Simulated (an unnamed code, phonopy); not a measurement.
# TaC: free energy at 0 K against volume, fitted and tested on a withheld row

The database entry behind the starting cell differs from later determinations by our own check (0.1 to 0.3 % short, probably kX units), so it need not match the best structure at ambient conditions.

System: TaC, 1 Ta and 1 C in the cell, space group Fm-3m. From the study “Grüneisen parameters and expansion of TaC (Fm-3m)”.

Method: DFT PBEsol, scalar-relativistic, plane waves, PAW (unnamed code). Settings shared by all rows: cutoff 420 eV.

Results; the value marked ? is withheld:

```csv
volume (Å³/atom),free energy at 0 K (meV/atom)
10.61,15.69
10.774,5.44
10.938,0.93
11.102,1.75
11.266,?
11.485,22.18
```

What free energy at 0 K should the row at volume = 11.266 Å³/atom hold? Fit a suitable law to the other rows.

**Law.** Energy against volume follows the Birch–Murnaghan form, which is a polynomial in the Eulerian strain: second order (which fixes B′ at 4), a parabola in t = (V/11.102)^(−2/3) − 1. In symbols, E = c0 + c1 t + c2 t², with free energy at 0 K in meV/atom.

**Fit.** Least squares on 5 rows gives c0 = 1.7358, c1 = -337.408 and c2 = 25815.3.

```csv
volume (Å³/atom),t,computed,fit,computed − fit
10.61,0.03068,15.69,15.683,0.007
10.774,0.020194,5.44,5.450,-0.010
10.938,0.0099709,0.93,0.938,-0.008
11.102,0,1.75,1.736,0.014
11.485,-0.022357,22.18,22.183,-0.003
```

The slope vanishes at t = 0.006535, so the minimum lies at V = 11.102 × (1 + t)^(−3/2) = 10.99 Å³/atom. There B = V d²E/dV² = (4/9)(1 + t)² (d²E/dt²) / V = 339 GPa.

**Prediction.** At volume = 11.266 Å³/atom, t = -0.0097284, so the law predicts 7.461 meV/atom. The computed value is 7.49 meV/atom, 0.029 above the prediction. The row lies between fitted rows, so this is an interpolation. The miss is 3.1 times the rms residual of the fit, 0.009.

Wall times in the study that this comes from, which may hold more runs than are used here (unnamed code, PBEsol, TaC, 2 atoms, cutoff 420 eV), all on 4 threads of Arm Neoverse V1, shared host:

| run | k-mesh | q-mesh | runs | wall time |
| --- | --- | --- | --- | --- |
| SCF | 8×8×8 | – | 1 | 0.96 s |
| cell relaxation | 16×16×16 | – | 2 | 3.1 to 3.7 s each |
| DFPT phonons | 16×16×16 | 4×4×4 | 6 | 3.9 to 4.1 min each |
| SCF | 16×16×16 | – | 5 | 0.85 to 1.1 s each |

[Logs are printed without paths, hosts, clocks, repeated set-up lines and the standing remarks that a program may print on its own settings, such as how far it seeks lower states.]

[Hosts, paths, dates, database ids (printed as entryN), source tags and the programs' standing remarks are cut or masked in the printed files.]

[A step with changed settings may run another functional than the one named; its input shows which.]
